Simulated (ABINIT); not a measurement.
## How the form of the self-energy moves the gap of AlAs (F-43m)

Aim: compare treatments of exchange, screening and correlation for the gap of AlAs (F-43m).

Calculated with ABINIT 10.8.3; PBE and many-body steps on it, plane waves.

**What was measured.**

- Gap 3.018 eV: lowest direct gap at Gamma; earlier measurement quoted from literature, technique not stated; 300 K; bulk crystal (pure AlAs, literature value used as model input) (quoted in “Simultaneous Measurement of Mid-Infrared Refractive Indices in Thin-Film Heterostructures: Methodology and Results for GaAs/AlGaAs”, 2023, arxiv:2301.08293).

This is a report of a sequence of runs, with most program output left out.

## (1) The starting structure

Symmetry: F-43m, No. 216, cubic system. Conventional cell: a = 5.661 Å, b = 5.661 Å, c = 5.661 Å, α = 90.00°, β = 90.00°, γ = 90.00°. Nearest to Al lie 4 As at 2.45 Å. Nearest to As lie 4 Al at 2.45 Å. Farther neighbours are not listed.

The cell and positions come from the Crystallography Open Database and are kept as given unless a step says otherwise.

## (2) Empty states on the mesh, 6×6×6 mesh, 152 bands

This step: ABINIT 10.8.3; DFT, PBE, plane waves, norm-conserving pseudopotentials.

The sums over transitions need many empty states on a uniform mesh; this step solves for them.

Input file run.abi:

```
acell 3*1.0 Angstrom
rprim 
  -0.000000000000 2.830400000000 2.830400000000
  2.830400000000 0.000000000000 2.830400000000
  2.830400000000 2.830400000000 0.000000000000
ntypat 2
znucl 13 33
natom 2
typat 1 2
xred 
  0.000000000000 0.000000000000 0.000000000000
  0.250000000000 0.250000000000 0.250000000000
pp_dirpath "pseudos"
pseudos "Al.upf, As.upf"
ecut 38
ngkpt 6 6 6
nshiftk 1
shiftk 0 0 0
kptopt 1
chksymbreak 0
irdden 1
istwfk *1
nband 152
prtvol 0
optdriver 6
gwr_task "HDIAGO"
paral_kgb 0
occopt 1
indata_prefix "in"
outdata_prefix "out"
tmpdata_prefix "tmp"
```

Launch:

```bash
OMP_NUM_THREADS=1 mpirun -n 4 abinit run.abi > log
```

Elapsed: 2.6 min, on 4 MPI ranks of Intel Xeon Platinum 8259CL at 2.50GHz (Skylake/Cascade Lake), shared host; peak memory 2.8 GiB; 11 min of CPU time.

Numbers from this step:

```
gap                                                           : 1.436 eV
k of the valence top                                          : 0, 0, 0
k of the conduction bottom                                    : 0.5, 0.5, 0
least direct gap                                              : 2.045 eV
k points computed                                             : 16
lowest point of the top converged band, above the valence top : 108.1505 eV
```

On this mesh the gap is 1.436 eV.

The density comes from a self-consistent run that is not shown.

## (3) Screening, 6×6×6 mesh, 144 bands, screening to 190.5 eV

The RPA dielectric matrix is built and inverted for each q.

This step: RPA screening on PBE, plane waves, norm-conserving pseudopotentials.

run.abi: that of step 2 with these lines changed.

```diff
@@ -20,10 +20,11 @@
 chksymbreak 0
-irdden 1
 istwfk *1
-nband 152
-prtvol 0
-optdriver 6
-gwr_task "HDIAGO"
-paral_kgb 0
 occopt 1
+irdwfk 1
+optdriver 3
+nband 144
+ecuteps 7
+inclvkb 2
+awtr 1
+symchi 1
 indata_prefix "in"
```

The job ended after 8.7 min (4 MPI ranks; peak memory 1.8 GiB).

Numbers from this step:

```yaml
eps_infinity_with_local_fields_on_this_mesh_along_the_program_s_q_direction: 10.14
the_same_without_local_fields: 11.50
plasma_frequency: 23.39 eV
plane_waves_in_the_screening_matrix: 283
```

Local fields lower ε∞ by 12 %.

## (4) G0W0, Godby-Needs plasmon pole

The self-energy is evaluated for the states that the input lists, and the levels follow from it, in one-shot runs by the linearised quasiparticle equation.

This step: G0W0 on PBE, plane waves, norm-conserving pseudopotentials.

run.abi: that of step 3 with these lines changed.

```diff
@@ -23,8 +23,17 @@
 irdwfk 1
-optdriver 3
+optdriver 4
 nband 144
+gwcalctyp 0
+ecutsigx 38
+symsigma 1
+nkptgw 2
+kptgw 
+  0.0000000000 0.0000000000 0.0000000000
+  0.5000000000 0.5000000000 0.0000000000
+bdgw 
+  7 13
+  8 11
 ecuteps 7
-inclvkb 2
-awtr 1
-symchi 1
+irdscr 1
+ppmodel 1
 indata_prefix "in"
```

Elapsed: 55 s, on 4 MPI ranks; peak memory 1.8 GiB; 3.7 min of CPU time.

This step gave:

* G0W0 gap on the points computed: 2.501 eV
* starting gap on the mesh: 1.436 eV
* k of the valence top: 0, 0, 0
* k of the conduction bottom: 0.5, 0.5, 0
* Z at the valence top: 0.781
* Z at the conduction bottom: 0.8
* least direct G0W0 gap on the computed points: 3.101 eV

The gap on the mesh goes from 1.44 eV to 2.50 eV, a correction of +1.06 eV.

## (5) G0W0, Hybertsen-Louie plasmon pole

run.abi: that of step 4 with these lines changed.

```diff
@@ -37,3 +37,3 @@
 irdscr 1
-ppmodel 1
+ppmodel 2
 indata_prefix "in"
```

Elapsed: 52 s, on 4 MPI ranks; peak memory 1.8 GiB; 3.5 min of CPU time.

This step gave:

```
G0W0 gap on the points computed              : 2.604 eV
starting gap on the mesh                     : 1.436 eV
k of the valence top                         : 0, 0, 0
k of the conduction bottom                   : 0.5, 0.5, 0
Z at the valence top                         : 0.837
Z at the conduction bottom                   : 0.848
least direct G0W0 gap on the computed points : 3.064 eV
```

Against G0W0 in ABINIT (6×6×6 mesh, 144 bands, screening to 190.5 eV, Godby-Needs plasmon pole), the gap moves by +0.103 eV.

## (6) G0W0, von der Linden-Horsch plasmon pole

run.abi: that of step 5 with these lines changed.

```diff
@@ -37,3 +37,3 @@
 irdscr 1
-ppmodel 2
+ppmodel 3
 indata_prefix "in"
```

Run time: 28 s. Hardware: 4 MPI ranks; peak memory 1.7 GiB.

This step gave:

* G0W0 gap on the points computed: 2.544 eV
* starting gap on the mesh: 1.436 eV
* k of the valence top: 0, 0, 0
* k of the conduction bottom: 0.5, 0.5, 0
* least direct G0W0 gap on the computed points: 3.161 eV

Against G0W0 in ABINIT (6×6×6 mesh, 144 bands, screening to 190.5 eV, Godby-Needs plasmon pole), the gap moves by +0.043 eV.

## (7) G0W0, Engel-Farid plasmon pole

run.abi: that of step 6 with these lines changed.

```diff
@@ -37,3 +37,3 @@
 irdscr 1
-ppmodel 3
+ppmodel 4
 indata_prefix "in"
```

Wall time 25 s (4 MPI ranks); peak memory 1.7 GiB; 1.7 min of CPU time.

This step gave:

```
G0W0 gap on the points computed              : 2.569 eV
starting gap on the mesh                     : 1.436 eV
k of the valence top                         : 0, 0, 0
k of the conduction bottom                   : 0.5, 0.5, 0
least direct G0W0 gap on the computed points : 3.038 eV
```

Against G0W0 in ABINIT (6×6×6 mesh, 144 bands, screening to 190.5 eV, Godby-Needs plasmon pole), the gap moves by +0.068 eV.

## (8) One-shot Hartree-Fock

This step: one-shot Hartree-Fock on PBE, plane waves, norm-conserving pseudopotentials.

run.abi: that of step 7 with these lines changed.

```diff
@@ -24,4 +24,4 @@
 optdriver 4
-nband 144
-gwcalctyp 0
+nband 13
+gwcalctyp 5
 ecutsigx 38
@@ -35,5 +35,4 @@
   8 11
-ecuteps 7
-irdscr 1
-ppmodel 4
+ixc_sigma 40
+fftgw 31
 indata_prefix "in"
```

Run time: 6.8 s. Hardware: 4 MPI ranks; peak memory 0.94 GiB.

This step gave:

- quasiparticle gap on the points computed: 7.675 eV
- starting gap on the mesh: 1.436 eV
- k of the valence top: 0, 0, 0
- k of the conduction bottom: 0.5, 0.5, 0
- least direct quasiparticle gap on the computed points: 8.363 eV

Against G0W0 in ABINIT (6×6×6 mesh, 144 bands, screening to 190.5 eV, Godby-Needs plasmon pole), the gap moves by +5.174 eV.

## (9) Screening, 6×6×6 mesh, 144 bands, screening to 190.5 eV

This step: RPA screening on PBE, plane waves, norm-conserving pseudopotentials.

run.abi: that of step 8 with these lines changed.

```diff
@@ -23,16 +23,11 @@
 irdwfk 1
-optdriver 4
-nband 13
-gwcalctyp 5
-ecutsigx 38
-symsigma 1
-nkptgw 2
-kptgw 
-  0.0000000000 0.0000000000 0.0000000000
-  0.5000000000 0.5000000000 0.0000000000
-bdgw 
-  7 13
-  8 11
-ixc_sigma 40
-fftgw 31
+optdriver 3
+nband 144
+ecuteps 7
+inclvkb 2
+awtr 1
+symchi 1
+gwcalctyp 1
+nfreqre 0
+nfreqim 16
 indata_prefix "in"
```

Wall time 27 min (4 MPI ranks); peak memory 1.8 GiB; 1.8 h of CPU time.

Numbers from this step:

```yaml
eps_infinity_with_local_fields_on_this_mesh_along_the_program_s_q_direction: 10.14
the_same_without_local_fields: 11.50
plasma_frequency: 23.39 eV
plane_waves_in_the_screening_matrix: 283
```

## (10) G0W0, analytic continuation

This step: G0W0 on PBE, plane waves, norm-conserving pseudopotentials.

run.abi: that of step 9 with these lines changed.

```diff
@@ -23,11 +23,18 @@
 irdwfk 1
-optdriver 3
+optdriver 4
 nband 144
+gwcalctyp 1
+ecutsigx 38
+symsigma 1
+nkptgw 2
+kptgw 
+  0.0000000000 0.0000000000 0.0000000000
+  0.5000000000 0.5000000000 0.0000000000
+bdgw 
+  7 13
+  8 11
 ecuteps 7
-inclvkb 2
-awtr 1
-symchi 1
-gwcalctyp 1
-nfreqre 0
-nfreqim 16
+irdscr 1
+nomegasi 12
+omegasimax 25 eV
 indata_prefix "in"
```

Wall time 63 s (4 MPI ranks); peak memory 2.2 GiB; 4.2 min of CPU time.

Numbers from this step:

- G0W0 gap on the points computed: 2.389 eV
- starting gap on the mesh: 1.436 eV
- k of the valence top: 0, 0, 0
- k of the conduction bottom: 0.5, 0.5, 0
- least direct G0W0 gap on the computed points: 2.95 eV

Against G0W0 in ABINIT (6×6×6 mesh, 144 bands, screening to 190.5 eV, Godby-Needs plasmon pole), the gap moves by −0.112 eV.

## (11) Side by side

Times are wall times on 4 MPI ranks of Intel Xeon Platinum 8259CL at 2.50GHz (Skylake/Cascade Lake), shared host, good to a factor of about two. A run's time includes the screening step that it read.

| run | mesh | bands | screening cutoff (eV) | DFT gap (eV) | gap on the mesh (eV) | direct (eV) | ε∞ used | time |
| --- | --- | --- | --- | --- | --- | --- | --- | --- |
| G0W0, Godby-Needs plasmon pole | 6×6×6 | 144 | 190.5 | 1.436 | 2.501 | 3.101 | 10.14 | 9.6 min |
| G0W0, Hybertsen-Louie plasmon pole | 6×6×6 | 144 | 190.5 | 1.436 | 2.604 | 3.064 | 10.14 | 9.6 min |
| G0W0, von der Linden-Horsch plasmon pole | 6×6×6 | 144 | 190.5 | 1.436 | 2.544 | 3.161 | 10.14 | 9.2 min |
| G0W0, Engel-Farid plasmon pole | 6×6×6 | 144 | 190.5 | 1.436 | 2.569 | 3.038 | 10.14 | 9.1 min |
| one-shot Hartree-Fock | 6×6×6 | - | - | 1.436 | 7.675 | 8.363 | - | 6.8 s |
| G0W0, analytic continuation | 6×6×6 | 144 | 190.5 | 1.436 | 2.389 | 2.950 | 10.14 | 28 min |

## (12) Results

```json
{
  "G0W0, Godby-Needs plasmon pole": "2.501 eV",
  "G0W0, Hybertsen-Louie plasmon pole": "2.604 eV",
  "G0W0, von der Linden-Horsch plasmon pole": "2.544 eV",
  "G0W0, Engel-Farid plasmon pole": "2.569 eV",
  "one-shot Hartree-Fock": "7.675 eV",
  "G0W0, analytic continuation": "2.389 eV",
  "known limits": "not at the basis limit; exchange with frozen shells missing; no spin-orbit coupling"
}
```

In words: G0W0, Hybertsen-Louie plasmon pole: +0.103 eV against G0W0, Godby-Needs plasmon pole. G0W0, von der Linden-Horsch plasmon pole: +0.043 eV against G0W0, Godby-Needs plasmon pole. G0W0, Engel-Farid plasmon pole: +0.068 eV against G0W0, Godby-Needs plasmon pole. One-shot Hartree-Fock: +5.174 eV against G0W0, Godby-Needs plasmon pole. G0W0, analytic continuation: −0.112 eV against G0W0, Godby-Needs plasmon pole. Bare exchange alone opens the gap to 7.68 eV; against G0W0, correlation takes back 5.17 eV. Against experiment, by G0W0, Godby-Needs plasmon pole: the direct gap of 3.10 eV lies +0.08 eV from the measured 3.018 eV (direct, 300 K, quoted 2023). An exciton line or allowed optical edge lies below the quasiparticle gap by the binding energy; a forbidden edge can push the onset above it. These are gaps on the mesh, at modest bands and cutoff. The calculation has static nuclei and no excitons; a measured gap holds zero-point and thermal motion, which mostly lowers it. Bands and cutoff are finite, so the gap is not at the basis limit. The miss can reach some tenths of an eV and take either sign; the mesh is an error of its own. In the G0W0 runs levels were corrected at 2 k points alone, so a gap called «on the mesh» is the least over those, and an edge elsewhere would be missed. The norm-conserving file of at least one element keeps a d shell over frozen s and p shells of the same row. Exchange with those shells is missing from the self-energy, an error of 0.3 to 0.9 eV in cases checked, whose sign depends on which edge lies on those atoms. The many-body steps are scalar-relativistic: spin-orbit coupling is not in them.

[Paths, hosts, dates, memory and timing lines, banners, echoed tables and standing remarks are left out of the program output.]

[Logs are printed without paths, hosts, clocks, repeated set-up lines and the standing remarks that a program may print on its own settings, such as how far it seeks lower states.]

[Runs of the session that timed out or met a known fault of the program may be left out.]

[Hosts, paths, dates, database ids (printed as entryN), source tags and the programs' standing remarks are cut or masked in the printed files.]

[G0W0 gaps are taken among the corrected bands and points alone; a level outside them can change the order at an edge.]

[Where the unnamed code stands beside ABINIT at settings called matched, ABINIT's density can come from a denser mesh and the files from another edition; pairs whose starting gaps differed by over 0.03 eV were left out, so agreement reads better than it is.]
